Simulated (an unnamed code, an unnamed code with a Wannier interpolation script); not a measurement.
## From a coarse GW mesh to bands everywhere: GaN (P6_3mc)

G0W0 gives levels on a mesh alone; what do the bands of GaN (P6_3mc) look like between the points?

Method: LDA, Wannier functions and G0W0, plane waves, PAW, in the unnamed code.

The database entry behind the starting cell differs from later determinations by our own check (about 0.3 % short, ideal inner coordinate), so it need not match the best structure at ambient conditions.

## Step 1: Starting point

Symmetry: P6_3mc, No. 186, hexagonal system. Conventional cell: a = 3.180 Å, b = 3.180 Å, c = 5.166 Å, α = 90.00°, β = 90.00°, γ = 120.00°. Ga has 4 N at 1.94 to 1.95 Å nearest. Nearest to N lie 4 Ga at 1.94 to 1.95 Å. Farther neighbours and most contacts between anions are not listed.

The cell and positions come from the Crystallography Open Database and are kept as given unless a step says otherwise. The default PAW set here is soft_1. Its files were made with PBE; for other functionals the partial waves and projectors stay those of PBE.

## Step 2: LDA bands

The cheap functional maps the bands first; the places of the edges decide which points the dearer methods must see.

This step: DFT, LDA, plane waves, PAW.

The input, input.yaml:

```yaml
crystal:
  lattice:
    - [3.18, 0.0, 0.0]
    - [-1.59, 2.75396078, 0.0]
    - [0.0, 0.0, 5.166]
  atoms:
    - { symbol: Ga, position: [0.33333333, 0.66666667, 0.0] }
    - { symbol: Ga, position: [0.66666667, 0.33333333, 0.5] }
    - { symbol: "N", position: [0.33333333, 0.66666667, 0.375] }
    - { symbol: "N", position: [0.66666667, 0.33333333, 0.875] }
kpoints:
  mp_grid: { grid: [9, 9, 4] }
  band_path:
    path:
      - [[0.0, 0.0, 0.0], [0.5, 0.0, 0.0], [0.33333333, 0.33333333, 0.0], [0.0, 0.0, 0.0], [0.0, 0.0, 0.5], [0.5, 0.0, 0.5], [0.33333333, 0.33333333, 0.5], [0.0, 0.0, 0.5]]
      - [[0.5, 0.0, 0.5], [0.5, 0.0, 0.0]]
      - [[0.33333333, 0.33333333, 0.5], [0.33333333, 0.33333333, 0.0]]
    npoints: 10
hamiltonian:
  xc: lda
  pseudopotentials: { kind: paw, paw: { folder: "./paw" } }
scf:
  occupations: { method: fermi_dirac, width: 0.02 }
  n_extra_bands: 30
output:
  eigenvalues: true
  fatbands: true
  write_density: true
  write_potential: true
  elf: true
  volumetric_format: npy
```

The run is started by

```console
$ dft run input.yaml --threads 3 --pin off --max-ram 92160MiB --backend cuda --events-out ev --progress --plain --runs-dir out --devices 1 --max-vram 13GiB
```

Numbers of over 12 decimals in the logs are rounded to 6 here.

What it wrote:

```text
Warning: <dir> the record states the generating functional pbe (its physics header spells it `PBE`), which answers neither for hamiltonian.xc's functional nor for the lda family's — results may be inconsistent (PPs are generated against a specific XC)
Warning: <dir> the record states the generating functional pbe (its physics header spells it `PBE`), which answers neither for hamiltonian.xc's functional nor for the lda family's — results may be inconsistent (PPs are generated against a specific XC)
scf.n_extra_bands = 30 over 18 filled bands (N_el = 36.0): the run solves 48 bands
GPUs: using 1 of 1 available (devices: 1).
Engine: dft, x86_64-unknown-linux-gnu
Pseudopotentials: kind: paw
Pseudopotential: Ga, paw, valence charge 13, recommended cutoff 420 eV (normal), <dir>
Pseudopotential: N, paw, valence charge 5, recommended cutoff 420 eV (normal), <dir>
Functional definition: SPW92
  exchange = slater_x
  correlation = pw_c
device memory: the entry about to start is reckoned to put 1.8 GiB on a device that reports 71.0 GiB free (of which the cap on the GPU budget leaves the run 13.0 GiB)
GPU FFT provider: cuFFT
GPU libraries: cuBLAS 13.8.2, cuFFT 12.4.0, cuSOLVER 12.3.4
Crystal: 4 atoms, lattice volume = 45.242 Å³
Basis set: ecut = 420 eV, 881 PW (Γ)
Bands: 48, of which v1, the nominal top of the filled ones, is band 18 counted from 1 (17 counted from 0)
Symmetry: 12 space group operations
Space group: P63mc (ITA 186), of the structure as read, at distance tolerance 3.6e-5 Å
k-points: 36 of 324 (time reversal used)
Non-local potential: Ga, projectors of the file, l = 0: 2, l = 1: 2, l = 2: 3, l = 3: 1
Non-local potential: N, projectors of the file, l = 0: 2, l = 1: 2, l = 2: 1
PAW form: soft (Blöchl's): semilocal exchange-correlation on the pseudo side does not see the compensation charge
PAW frozen core: Ga, regenerated for the run's functional, and the local potential with it (the file was generated under x = pbe(κ = 0.804, μ = 0.219515), c = pbe(β = 0.066725))
PAW frozen core: N, regenerated for the run's functional, and the local potential with it (the file was generated under x = pbe(κ = 0.804, μ = 0.219515), c = pbe(β = 0.066725))
PAW one-centre angular grid: Ga, 590 points (default); XC on 64 Gauss nodes
PAW one-centre angular grid: N, 110 points (default); XC on 64 Gauss nodes
Initial density: superposition of atomic densities (chi_scale 0.1, normalization cell, long waves kept (reshape's long-wave potential 0.00 eV rms))
Initial wavefunctions: pseudopotential atomic-orbital guess
GPU buffer pool allocated for 20736 grid points (all kernels)
GPU transforms: local potential and band sums: pruned to the plane-wave sphere, on 24×24×36
Functional: x = slater, c = lda
SCF iter   1: F=—  HF=-8165.425755 eV  |F-HF|=—  |Δ(HF+E_count)|=         —  Δρ=1.04e-1  dr2=4.28e0  ethr=3.10e-3  ⟨swp⟩=5.4  Hψ=8106  notcnv=0  defer=486
preconditioner: auto → Resta (q_TF=auto, 2.626 Å⁻¹)  ε∞=2.0  [insulator: Δε(μ)=2.819 eV  Ē_g=32.632 eV  σ=0.020 eV  W_gap=1.00  n_scr=22 (ndim 8)  ℏωp=33.1 eV  f_vac=0.000  D(μ)=0.00/eV (n_scr^D=0)  ε∞_Penn≈2.0]
SCF iter   2: F=—  HF=-8164.510071 eV  |F-HF|=—  |Δ(HF+E_count)|=   9.16e-1  Δρ=4.91e-2  dr2=1.10e0  ethr=3.10e-3  ⟨swp⟩=2.0  Hψ=2293  notcnv=0  defer=803
SCF iter   3: F=—  HF=-8164.198699 eV  |F-HF|=—  |Δ(HF+E_count)|=   3.11e-1  Δρ=7.04e-3  dr2=1.55e-2  ethr=3.04e-3  ⟨swp⟩=2.1  Hψ=1353  notcnv=0  defer=803
SCF iter   4: F=—  HF=-8164.182021 eV  |F-HF|=—  |Δ(HF+E_count)|=   1.67e-2  Δρ=3.77e-3  dr2=3.57e-3  ethr=4.31e-5  ⟨swp⟩=2.2  Hψ=2759  notcnv=0  defer=802
SCF iter   5: F=—  HF=-8164.181213 eV  |F-HF|=—  |Δ(HF+E_count)|=   8.09e-4  Δρ=9.64e-4  dr2=2.51e-4  ethr=9.92e-6  ⟨swp⟩=2.0  Hψ=1780  notcnv=0  defer=802
SCF iter   6: F=—  HF=-8164.181198 eV  |F-HF|=—  |Δ(HF+E_count)|=   1.45e-5  Δρ=6.67e-5  dr2=2.10e-6  ethr=6.96e-7  ⟨swp⟩=2.7  Hψ=1554  notcnv=0  defer=802
SCF iter   7: F=—  HF=-8164.181241 eV  |F-HF|=—  |Δ(HF+E_count)|=   4.27e-5  Δρ=1.02e-5  dr2=4.38e-8  ethr=2.78e-10  ⟨swp⟩=8.9  Hψ=9957  notcnv=0
SCF iter   8: F=-8164.181241 eV  HF=-8164.181241 eV  |F-HF|=1.79e-10  |Δ(HF+E_count)|=   1.23e-8  Δρ=1.54e-6  dr2=4.51e-10  ethr=1.22e-10  ⟨swp⟩=1.1  Hψ=3500  notcnv=0
SCF 1 converged in 8 iterations: F = -8164.181241 eV  dr2 = 4.51e-10
[...]
device memory: the entry about to start is reckoned to put 3.1 GiB on a device that reports 69.5 GiB free (of which the cap on the GPU budget leaves the run 13.0 GiB)
NSCF: frozen V_eff on 93 k-points, pencils in batches of 32, up to order 212
SCF converged after 8 iterations
Free energy (F): -8164.181241 eV
Harris-Foulkes:  -8164.181241 eV  (|F-HF|=1.79e-10)
Internal energy: -8164.181241 eV  (E = F + TS)
E sigma→0 (E₀):  -8164.181241 eV
Fermi energy:    10.465094 eV
--- Per-component energies (eV) ---
  E_band       = -20.668566
  E_kinetic    = 481.766965
  E_local      = -2823.982197  (includes V_loc(G=0)·N_el)
  E_nonlocal   = -103.685817
  E_hartree    = 1783.565172
  E_xc         = -242.973247
  E_vxc        = -261.966597  (∫ρ·V_xc dr)
  E_paw        = -4078.663705  (= ΣΔE_a)
  E_vpaw       = -879.933446  (= ΣTr[D̂ρ^β])
  E_aug_tail   = 0.001266  (compensation charges beyond the density's cutoff)
  E_ewald      = -3183.826730
  E_core_change = 3.617051  (= ΣΔE_core)
  E_smearing   = -0.000000  (= −TS)
  E_closure    = 0.000000  (closes the sum)
  Σ components = -8164.181241   (vs F -8164.181241, Δ=0.00e0)
--- Band table (eV; the first three rows and the last of 36) ---
  k-point 0: bands = [... 14 lower, 8.3949, 9.4062, 9.4694, 9.4694, 11.4463, 13.6668, 18.5720, 19.2162, ... 26 higher]
  k-point 1: bands = [... 14 lower, 8.5447, 8.5447, 9.3047, 9.3047, 12.6076, 13.7808, 18.1829, 18.9180, ... 26 higher]
  k-point 2: bands = [... 14 lower, 8.9176, 8.9176, 8.9176, 8.9176, 13.7016, 13.7016, 17.8460, 17.8460, ... 26 higher]
  k-point 35: bands = [... 14 lower, 5.1878, 5.1878, 7.9447, 7.9447, 15.8480, 15.8480, 16.6575, 16.6575, ... 26 higher]
```

Wall time 8.8 s (1 × NVIDIA H100 80GB HBM3 (shared by 6 runs) with 3 threads of AMD EPYC 7R13 (Zen 3), shared host); peak memory 0.95 GiB; 4.8 s of CPU time.

The column dr2 measures how far the density is from self-consistency, as an energy; F and HF (Harris–Foulkes) agree once it is small.

Numbers from this step:

| Quantity | Value |
| --- | --- |
| filled bands | 18 |
| gap | 1.977 eV |
| valence top at | Γ |
| conduction bottom at | Γ |
| least direct gap | 1.977 eV |

The gap is direct, at Γ.

The electronic bands at the labelled points (eV, zero at the top of the highest nominally filled band):

| point | band 15 | band 16 | band 17 | band 18 | band 19 | band 20 | band 21 | band 22 |
| --- | --- | --- | --- | --- | --- | --- | --- | --- |
| Γ | -1.07 | -0.06 | 0.00 | 0.00 | 1.98 | 4.20 | 9.10 | 9.75 |
| halfway | -2.87 | -2.04 | -0.76 | -0.50 | 4.29 | 5.83 | 7.25 | 8.41 |
| M | -4.33 | -2.81 | -2.30 | -1.00 | 4.92 | 5.53 | 5.94 | 8.53 |
| halfway | -4.34 | -3.62 | -2.46 | -1.90 | 5.46 | 6.50 | 6.57 | 8.37 |
| K | -5.40 | -3.08 | -3.08 | -2.75 | 4.97 | 7.74 | 7.74 | 8.29 |
| halfway | -3.70 | -2.45 | -1.03 | -0.95 | 4.94 | 6.79 | 7.15 | 7.51 |
| Γ | -1.07 | -0.06 | 0.00 | 0.00 | 1.98 | 4.20 | 9.10 | 9.75 |
| halfway | -0.92 | -0.92 | -0.16 | -0.16 | 3.14 | 4.31 | 8.71 | 9.45 |
| A | -0.55 | -0.55 | -0.55 | -0.55 | 4.23 | 4.23 | 8.38 | 8.38 |
| halfway | -2.13 | -2.13 | -1.32 | -1.32 | 5.18 | 5.18 | 7.55 | 7.55 |
| L | -1.98 | -1.98 | -1.95 | -1.95 | 4.31 | 4.31 | 7.68 | 7.68 |
| halfway | -3.27 | -3.27 | -1.64 | -1.64 | 5.28 | 5.28 | 8.01 | 8.01 |
| H | -4.28 | -4.28 | -1.52 | -1.52 | 6.38 | 6.38 | 7.19 | 7.19 |
| halfway | -2.17 | -2.17 | -1.86 | -1.86 | 5.61 | 5.61 | 7.56 | 7.56 |
| A | -0.55 | -0.55 | -0.55 | -0.55 | 4.23 | 4.23 | 8.38 | 8.38 |
| jump to L | -1.98 | -1.98 | -1.95 | -1.95 | 4.31 | 4.31 | 7.68 | 7.68 |
| halfway | -3.38 | -2.58 | -1.75 | -1.31 | 4.23 | 4.97 | 7.48 | 7.77 |
| M | -4.33 | -2.81 | -2.30 | -1.00 | 4.92 | 5.53 | 5.94 | 8.53 |
| jump to H | -4.28 | -4.28 | -1.52 | -1.52 | 6.38 | 6.38 | 7.19 | 7.19 |
| halfway | -5.10 | -3.27 | -2.26 | -2.26 | 5.74 | 7.14 | 7.14 | 8.07 |
| K | -5.40 | -3.08 | -3.08 | -2.75 | 4.97 | 7.74 | 7.74 | 8.29 |

Valence density in the ac plane at fractional y = 0.333, with atoms of Ga and N within 0.2 Å of it. It is the smooth field of the valence electrons, not physical close to the nuclei.

Ten steps, logarithmic in the rise over the least value, from '_' (0 e/Å³) to '@' (44 e/Å³):
```
..............::::----==--::::..
....____......::--========--::..
..________....::--==========::..
..__________..::--========--::..
____________....::--======--::..
______________..::--------::....
______________....::::::::....__
________________....::::......__
________________......::....____
______________....::----::::..__
______________..::==****++--....
____________..::==**%%@@##++::..
..__________..::==##@@@@%%++::..
..............::==**%%@@##++::..
................::==****++--::..
..................::----::::....
..............................__
____......______________________
________________________________
________________________________
________________________________
________________________________
________________________________
________________________________
____......____................__
..................::::::::::....
```
Columns run along a (3.2 Å), rows up along c (5.2 Å). Atoms in or near the plane, at fractional coordinates: Ga at (0.67, 0.50), N at (0.67, 0.88).

Electrostatic potential energy in the ac plane at fractional y = 0.333, with atoms of Ga and N within 0.2 Å of it. With pseudopotentials it is smooth inside the atoms' cores, unlike the true potential.

Ten even steps from '0' (-33 eV) to '9' (40 eV):
```
5444455542001355
5544555420000145
5555555410000035
5555555420000145
6666666531000246
6666666653222456
6666666655445556
6666666555444556
6666665544444455
5666655445665445
5666654458998644
5566654479999854
5566554579999854
5566554479999854
5566554458998644
5555555445665445
5666665544444455
6666666555444556
6666666655555566
6666666666666666
6666666666666666
6555556666666666
5555555666666666
5544555666666665
5444455566556655
5444455554334555
```
Columns run along a (3.2 Å; values clipped at the 3rd and 97th percentile), rows up along c (5.2 Å). Atoms in or near the plane, at fractional coordinates: Ga at (0.67, 0.50), N at (0.67, 0.88).

## Step 3: Wannier functions (Ga:4s Ga:4p N:2p) on 9×9×4

Localised functions give a small Hamiltonian that interpolates between mesh points at no cost.

This step: maximally localised Wannier functions, LDA, plane waves, PAW.

input.yaml, the sections that differ from step 2:

```yaml
kpoints:
  mp_grid: { grid: [9, 9, 4] }
scf:
  occupations: { method: fixed }
  n_extra_bands: 30
output:
  wannier:
    kmesh: [9, 9, 4]
    projections:
      - { species: Ga, l: s, shell: 4 }
      - { species: Ga, l: p, shell: 4 }
      - { species: "N", l: p, shell: 2 }
    minimise: true
    write_hr: true
    seedname: w
    conv_tol: 1.0e-07
    max_iter: 4000
    disentanglement:
      window: [2.1, 25.11]
      frozen_window: [2.1, 14.45]
      conv_tol: 1.0e-08
# crystal, hamiltonian: as in step 2
```

What it wrote:

```text
[...]
GPUs: using 1 of 1 available (devices: 1).
[...]
GPU FFT provider: cuFFT
GPU libraries: cuBLAS 13.8.2, cuFFT 12.4.0, cuSOLVER 12.3.4
Crystal: 4 atoms, lattice volume = 45.242 Å³
Basis set: ecut = 420 eV, 881 PW (Γ)
Bands: 48, of which v1, the nominal top of the filled ones, is band 18 counted from 1 (17 counted from 0)
Symmetry: 12 space group operations
[...]
k-points: 36 of 324 (time reversal used)
[...]
GPU buffer pool allocated for 20736 grid points (all kernels)
[...]
SCF iter   1: F=—  HF=-8165.425755 eV  |F-HF|=—  |Δ(HF+E_count)|=         —  Δρ=1.04e-1  dr2=4.28e0  ethr=3.10e-3  ⟨swp⟩=4.1  Hψ=5765  notcnv=0  defer=964
[...]
SCF iter   8: F=-8164.181241 eV  HF=-8164.181241 eV  |F-HF|=2.82e-9  |Δ(HF+E_count)|=   2.83e-7  Δρ=4.69e-6  dr2=6.46e-9  ethr=2.73e-10  ⟨swp⟩=3.8  Hψ=4546  notcnv=0
SCF 1 converged in 8 iterations: F = -8164.181241 eV  dr2 = 6.46e-9
[...]
NSCF: frozen V_eff on 36 k-points
the band table was solved once the SCF had ended and its energy, with any forces and stress, was formed, with the checks that follow a solve (6453 applications of the Hamiltonian). They found nothing against the state; the energy, forces and stress were not computed again (output.eigenvalues in the input reference)
[...]
NSCF: frozen V_eff on 40 k-points, pencils in batches of 32, up to order 192
the Wannier pass solved 40 of the 324 points of its mesh, and has the states at the others by symmetry: states obtained by the crystal's operations at points that were solved too leave a residual of 3.39e-13 eV (read by the count's bands and the next), within 6.67e-6 eV
SCF converged after 8 iterations
Free energy (F): -8164.181241 eV
[...]
Internal energy: -8164.181241 eV  (E = F + TS)
E sigma→0 (E₀):  -8164.181241 eV
Fermi energy:    9.469333 eV
[...]
--- Band table (eV; the first three rows and the last of 36) ---
  k-point 0: bands = [... 14 lower, 8.3948, 9.4062, 9.4693, 9.4693, 11.4463, 13.6668, 18.5719, 19.2162, ... 26 higher]
  k-point 1: bands = [... 14 lower, 8.5446, 8.5446, 9.3047, 9.3047, 12.6076, 13.7807, 18.1829, 18.9180, ... 26 higher]
  k-point 2: bands = [... 14 lower, 8.9176, 8.9176, 8.9176, 8.9176, 13.7016, 13.7016, 17.8459, 17.8459, ... 26 higher]
  k-point 35: bands = [... 14 lower, 5.1878, 5.1878, 7.9447, 7.9447, 15.8479, 15.8479, 16.6574, 16.6574, ... 26 higher]
Wannier search: line search 1 of at most 4000: gauge-dependent spread (as the search counts it) 5.9002225 Å², largest recent change 2.4e0 Å² and fall left 3.6e-2 Å² against conv_tol 1.0e-7 Å², 0 stops escaped
```

Elapsed: 19 s, on 1 × NVIDIA H100 80GB HBM3 (shared by 6 runs) with 3 threads; peak memory 1 GiB; 8.8 s of CPU time.

This step gave:

| Item | Value |
| --- | --- |
| gauge-invariant spread | 19.13 Å² |
| diagonal spread | 0.1216 Å² |
| off-diagonal spread | 1.823 Å² |
| total spread | 21.08 Å² |
| least projectability | 0.2070 |
| localisation steps | 23 |
| disentanglement steps | 119 |
| r.m.s. interpolation error | 0.002207 eV |
| r.m.s. error near the gap | 0.002565 eV |

Near the gap the model misses directly solved bands by 2.6 meV r.m.s. and by 27 meV at most in the window tested. This tests the starting bands, not the corrections carried with them.

Wannier functions, by row:

| function | x (Å) | y (Å) | z (Å) | spread (Å²) | nearest atom | distance (Å) |
| --- | --- | --- | --- | --- | --- | --- |
| 1 | -0.692 | 2.236 | 0.275 | 1.915 | Ga1 | 0.845 |
| 2 | 2.282 | 0.518 | 2.858 | 1.915 | Ga2 | 0.845 |
| 3 | 0 | 1.836 | -0.913 | 1.995 | Ga1 | 0.913 |
| 4 | 0.692 | 2.236 | 0.275 | 1.915 | Ga1 | 0.845 |
| 5 | 0 | 1.037 | 0.275 | 1.915 | Ga1 | 0.845 |
| 6 | 1.59 | 0.918 | 1.67 | 1.995 | Ga2 | 0.913 |
| 7 | 0.898 | 0.518 | 2.858 | 1.915 | Ga2 | 0.845 |
| 8 | 1.59 | 1.717 | 2.858 | 1.915 | Ga2 | 0.845 |
| 9 | 0 | 1.836 | 1.927 | 0.954 | N3 | 0.011 |
| 10 | 0.001 | 1.831 | 1.95 | 0.923 | N3 | 0.014 |
| 11 | -0.001 | 1.841 | 1.95 | 0.923 | N3 | 0.014 |
| 12 | 1.59 | 0.918 | 4.51 | 0.954 | N4 | 0.011 |
| 13 | 1.593 | 0.922 | 4.533 | 0.923 | N4 | 0.014 |
| 14 | 1.587 | 0.914 | 4.533 | 0.923 | N4 | 0.014 |

Frozen up to 4.98 eV; above it the model need not follow the bands. Electronic bands along the path, in eV, zero at the valence-band top:

| point | band 15 | band 16 | band 17 | band 18 | band 19 | band 20 | band 21 | band 22 |
| --- | --- | --- | --- | --- | --- | --- | --- | --- |
| Γ | -1.07 | -0.06 | 0.00 | 0.00 | 1.98 | 4.20 | 9.10 | 9.76 |
| halfway | -2.87 | -2.04 | -0.76 | -0.50 | 4.29 | 5.84 | 7.30 | 8.47 |
| M | -4.33 | -2.81 | -2.30 | -1.00 | 4.93 | 5.54 | 6.17 | 8.53 |
| halfway | -4.35 | -3.62 | -2.46 | -1.90 | 5.55 | 6.49 | 6.66 | 8.37 |
| K | -5.40 | -3.08 | -3.08 | -2.75 | 4.97 | 7.74 | 7.74 | 8.29 |
| halfway | -3.70 | -2.45 | -1.03 | -0.95 | 4.93 | 6.81 | 7.26 | 7.61 |
| Γ | -1.07 | -0.06 | 0.00 | 0.00 | 1.98 | 4.20 | 9.10 | 9.76 |
| halfway | -0.92 | -0.92 | -0.16 | -0.16 | 3.14 | 4.31 | 8.71 | 9.45 |
| A | -0.55 | -0.55 | -0.55 | -0.55 | 4.23 | 4.23 | 8.38 | 8.38 |
| halfway | -2.13 | -2.13 | -1.32 | -1.32 | 5.18 | 5.18 | 7.56 | 7.56 |
| L | -1.98 | -1.98 | -1.95 | -1.95 | 4.32 | 4.32 | 7.98 | 7.98 |
| halfway | -3.27 | -3.27 | -1.64 | -1.64 | 5.29 | 5.29 | 8.09 | 8.09 |
| H | -4.28 | -4.28 | -1.52 | -1.52 | 6.38 | 6.38 | 7.24 | 7.24 |
| halfway | -2.17 | -2.17 | -1.86 | -1.86 | 5.61 | 5.61 | 7.57 | 7.57 |
| A | -0.55 | -0.55 | -0.55 | -0.55 | 4.23 | 4.23 | 8.38 | 8.38 |
| jump to L | -1.98 | -1.98 | -1.95 | -1.95 | 4.32 | 4.32 | 7.98 | 7.98 |
| halfway | -3.38 | -2.58 | -1.75 | -1.31 | 4.23 | 4.97 | 7.68 | 7.77 |
| M | -4.33 | -2.81 | -2.30 | -1.00 | 4.93 | 5.54 | 6.17 | 8.53 |
| jump to H | -4.28 | -4.28 | -1.52 | -1.52 | 6.38 | 6.38 | 7.24 | 7.24 |
| halfway | -5.10 | -3.27 | -2.26 | -2.26 | 5.85 | 7.14 | 7.14 | 8.07 |
| K | -5.40 | -3.08 | -3.08 | -2.75 | 4.97 | 7.74 | 7.74 | 8.29 |

The same for Kohn-Sham, solved directly:

| point | band 15 | band 16 | band 17 | band 18 | band 19 | band 20 | band 21 | band 22 |
| --- | --- | --- | --- | --- | --- | --- | --- | --- |
| Γ | -1.07 | -0.06 | 0.00 | 0.00 | 1.98 | 4.20 | 9.10 | 9.75 |
| M | -4.33 | -2.81 | -2.30 | -1.00 | 4.92 | 5.53 | 5.94 | 8.53 |
| K | -5.40 | -3.08 | -3.08 | -2.75 | 4.97 | 7.74 | 7.74 | 8.29 |
| Γ | -1.07 | -0.06 | 0.00 | 0.00 | 1.98 | 4.20 | 9.10 | 9.75 |
| A | -0.55 | -0.55 | -0.55 | -0.55 | 4.23 | 4.23 | 8.38 | 8.38 |
| L | -1.98 | -1.98 | -1.95 | -1.95 | 4.31 | 4.31 | 7.68 | 7.68 |
| H | -4.28 | -4.28 | -1.52 | -1.52 | 6.38 | 6.38 | 7.19 | 7.19 |
| A | -0.55 | -0.55 | -0.55 | -0.55 | 4.23 | 4.23 | 8.38 | 8.38 |
| L | -1.98 | -1.98 | -1.95 | -1.95 | 4.31 | 4.31 | 7.68 | 7.68 |
| M | -4.33 | -2.81 | -2.30 | -1.00 | 4.92 | 5.53 | 5.94 | 8.53 |
| H | -4.28 | -4.28 | -1.52 | -1.52 | 6.38 | 6.38 | 7.19 | 7.19 |
| K | -5.40 | -3.08 | -3.08 | -2.75 | 4.97 | 7.74 | 7.74 | 8.29 |

(Continued in part 2 of 2.)

[Paths, hosts, dates, memory and timing lines, banners, echoed tables and standing remarks are left out of the program output.]

[Logs are printed without paths, hosts, clocks, repeated set-up lines and the standing remarks that a program may print on its own settings, such as how far it seeks lower states.]

[Runs of the session that timed out or met a known fault of the program may be left out.]

[Hosts, paths, dates, database ids (printed as entryN), source tags and the programs' standing remarks are cut or masked in the printed files.]
